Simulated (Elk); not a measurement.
# KTiS2: a list in the functional, part 2 of 2

Aim: see how far moments and order energies of KTiS2 move with the functional, and what each set costs.

Elk 11.2.3 (patched build); several functionals; all-electron APW+lo, Dirac cores, scalar-relativistic bands.

So far, largest spin moment in the muffin-tin sphere (μB): step 2 (rung 1 (LDA (Perdew-Wang)), start ferro +) 0.835; step 4 (PBEsol) 0.846.

## Step 5: Set 4 (revPBE), start ferro +

Level of this step: revPBE with U = 3.90 eV, J = 0.90 eV on Ti d; all-electron APW+lo, Dirac cores, scalar-relativistic bands (Elk).

The input, elk.in:

```
tasks
  0

xctype
  21

rgkmax
  7.0

nempty
  14

swidth
  0.002

reducebf
  0.6

epsengy
  1e-05

maxscl
  100

lmaxi
  3

spinpol
  .true.

sppath
  './'

avec
  3.46061378413 1.99798629970 13.78908614460
  -3.46061378413 1.99798629970 13.78908614460
  0.00000000000 -3.99597259960 13.78908614460

atoms
  3
  'K.in'
  1
  0.5000000000 0.5000000000 0.5000000000   0.000000 0.000000 0.000000
  'Ti.in'
  1
  0.0000000000 0.0000000000 0.0000000000   0.000000 0.000000 -0.150000
  'S.in'
  2
  0.7294740000 0.7294740000 0.7294740000   0.000000 0.000000 0.000000
  0.2705260000 0.2705260000 0.2705260000   0.000000 0.000000 0.000000

ngridk
  6 6 6

dft+u
  1 1
  2 2 0.143322 0.033074
```

The run is started by

```
$ OMP_NUM_THREADS=4 elk
```

Numbers of over 12 decimals in the logs are rounded to 6 here.

Output:

```text
Warning(gndstate): forces or DFT+U at lmaxo under 8 : 6
  [figures from our tests cut]: type lmaxo 8 and lmaxapw 10

--- INFO.OUT ---
┌─────────────────────────┐
│ Elk code version 11.2.3 │
└─────────────────────────┘

All units are atomic (Hartree, Bohr, etc.)

┌─────────────────────────────────────────────────┐
│ Ground-state run starting from atomic densities │
└─────────────────────────────────────────────────┘

Lattice vectors :
   3.460613784       1.997986300       13.78908614
  -3.460613784       1.997986300       13.78908614
[...]
error                       :   0.1443838905E-02

Moments :
 interstitial                :  -0.1565870623
 muffin-tins
  species : 1 (K)
   atom 1                    :  -0.1576944679E-02
  species : 2 (Ti)
   atom 1                    :  -0.8611626515
  species : 3 (S)
   atom 1                    :   0.9623345217E-02
   atom 2                    :   0.9623345217E-02
 total in muffin-tins        :  -0.8434929058
 total moment                :   -1.000079968

┌──────────────────────────────┐
│ Self-consistent loop stopped │
└──────────────────────────────┘

Warning : forces or DFT+U at lmaxo under 8 : 6

Wrote STATE.OUT

[key lines of the parts left out:]
total energy                :     -2254.8721358986
```

Run time: 2.6 min. Hardware: 4 threads of Arm Neoverse V1, shared host; peak memory 0.29 GiB.

Numbers from this step:

```yaml
magnetization: -1.000 μB
final_state: ferromagnetic
largest_moment: 0.8612 μB
```

The seeded moments ended reversed as a whole, which leaves the pattern as it was.

The largest moment moves by +0.02 μB from set 3, at 1.0 times its CPU time.

## Step 6: Set 5 (Wu-Cohen GGA), start ferro +

Changes to elk.in since step 5:

```diff
@@ -4,3 +4,3 @@
 xctype
-  21
+  100 118 130
```

The run is started by

```
$ OMP_NUM_THREADS=4 elk
```

Output:

```text
Warning(gndstate): forces or DFT+U at lmaxo under 8 : 6
  [figures from our tests cut]: type lmaxo 8 and lmaxapw 10

--- INFO.OUT ---
┌─────────────────────────┐
│ Elk code version 11.2.3 │
└─────────────────────────┘

All units are atomic (Hartree, Bohr, etc.)

┌─────────────────────────────────────────────────┐
│ Ground-state run starting from atomic densities │
└─────────────────────────────────────────────────┘

Lattice vectors :
   3.460613784       1.997986300       13.78908614
  -3.460613784       1.997986300       13.78908614
[...]
error                       :   0.1410060538E-02

Moments :
 interstitial                :  -0.1626608862
 muffin-tins
  species : 1 (K)
   atom 1                    :  -0.2074055337E-02
  species : 2 (Ti)
   atom 1                    :  -0.8471489467
  species : 3 (S)
   atom 1                    :   0.5907206300E-02
   atom 2                    :   0.5907206300E-02
 total in muffin-tins        :  -0.8374085894
 total moment                :   -1.000069476

┌──────────────────────────────┐
│ Self-consistent loop stopped │
└──────────────────────────────┘

Warning : forces or DFT+U at lmaxo under 8 : 6

Wrote STATE.OUT

[key lines of the parts left out:]
total energy                :     -2253.3058836499
```

The job ended after 2.5 min (4 threads; peak memory 0.3 GiB; 9.5 min of CPU time).

Read from the output:

| Property | Result |
| --- | --- |
| magnetization | -1.000 μB |
| final state | ferromagnetic |
| largest moment | 0.8471 μB |

The seeded moments ended reversed as a whole, which leaves the pattern as it was.

The largest moment moves by -0.01 μB from set 4, at 0.95 times its CPU time.

## Step 7: Set 6 (AM05), start ferro +

Changes to elk.in since step 6:

```diff
@@ -4,3 +4,3 @@
 xctype
-  100 118 130
+  100 120 135
```

The run is started by

```
$ OMP_NUM_THREADS=4 elk
```

Output:

```text
Warning(gndstate): forces or DFT+U at lmaxo under 8 : 6
  [figures from our tests cut]: type lmaxo 8 and lmaxapw 10

--- INFO.OUT ---
┌─────────────────────────┐
│ Elk code version 11.2.3 │
└─────────────────────────┘

All units are atomic (Hartree, Bohr, etc.)

┌─────────────────────────────────────────────────┐
│ Ground-state run starting from atomic densities │
└─────────────────────────────────────────────────┘

Lattice vectors :
   3.460613784       1.997986300       13.78908614
  -3.460613784       1.997986300       13.78908614
[...]
error                       :   0.1408344071E-02

Moments :
 interstitial                :  -0.1705063020
 muffin-tins
  species : 1 (K)
   atom 1                    :  -0.2068979814E-02
  species : 2 (Ti)
   atom 1                    :  -0.8492927628
  species : 3 (S)
   atom 1                    :   0.1090959518E-01
   atom 2                    :   0.1090959518E-01
 total in muffin-tins        :  -0.8295425523
 total moment                :   -1.000048854

┌──────────────────────────────┐
│ Self-consistent loop stopped │
└──────────────────────────────┘

Warning : forces or DFT+U at lmaxo under 8 : 6

Wrote STATE.OUT

[key lines of the parts left out:]
total energy                :     -2249.2214085039
```

Wall time 3.2 min (4 threads); peak memory 0.3 GiB.

Numbers from this step:

| Item | Value |
| --- | --- |
| magnetization | -1.000 μB |
| final state | ferromagnetic |
| largest moment | 0.8493 μB |

The seeded moments ended reversed as a whole, which leaves the pattern as it was.

The largest moment is that of set 5, at 1.3 times its CPU time.

## Step 8: The sets together

List, by row:

```
set         functional  state from the first start  moment, first (μB)  CPU time (s)
   1  LDA (Perdew-Wang)               ferromagnetic              0.8348         421.9
   2                PBE               ferromagnetic              0.8545         568.9
   3             PBEsol               ferromagnetic              0.8458         595.7
   4             revPBE               ferromagnetic              0.8612         596.1
   5       Wu-Cohen GGA               ferromagnetic              0.8471         569.1
   6               AM05               ferromagnetic              0.8493         733.3
```

## Step 9: Summary of results

```
range of the moment in the table, first start : 0.835 to 0.861 μB
range of CPU time                             : 7 min to 12 min
```

In words: For the first start the functionals give moments from 0.835 to 0.861 μB, so the functional hardly matters here; all use the same cell, so differences in their own lattice constants don't enter. Only the parallel start was run, so no other order was compared. With a GGA and lmaxo under 10 this build's totals carry angular errors that reach some ten meV an atom in oxides, so smaller differences are in doubt. Under a U a part-filled d shell can order its orbitals; no such lower state was searched for, and the cell's symmetry can forbid it.

[Logs and program files are shortened in this print: banners, set-up blocks, solver, clock and traceback lines can be left out without a mark of their own.]

[Logs are printed without paths, hosts, clocks, repeated set-up lines and the standing remarks that a program may print on its own settings, such as how far it seeks lower states.]

[Hosts, paths, dates, database ids (printed as entryN), source tags and the programs' standing remarks are cut or masked in the printed files.]

[Where a cell is said to come from a database of computed structures, the database is the Materials Project.]
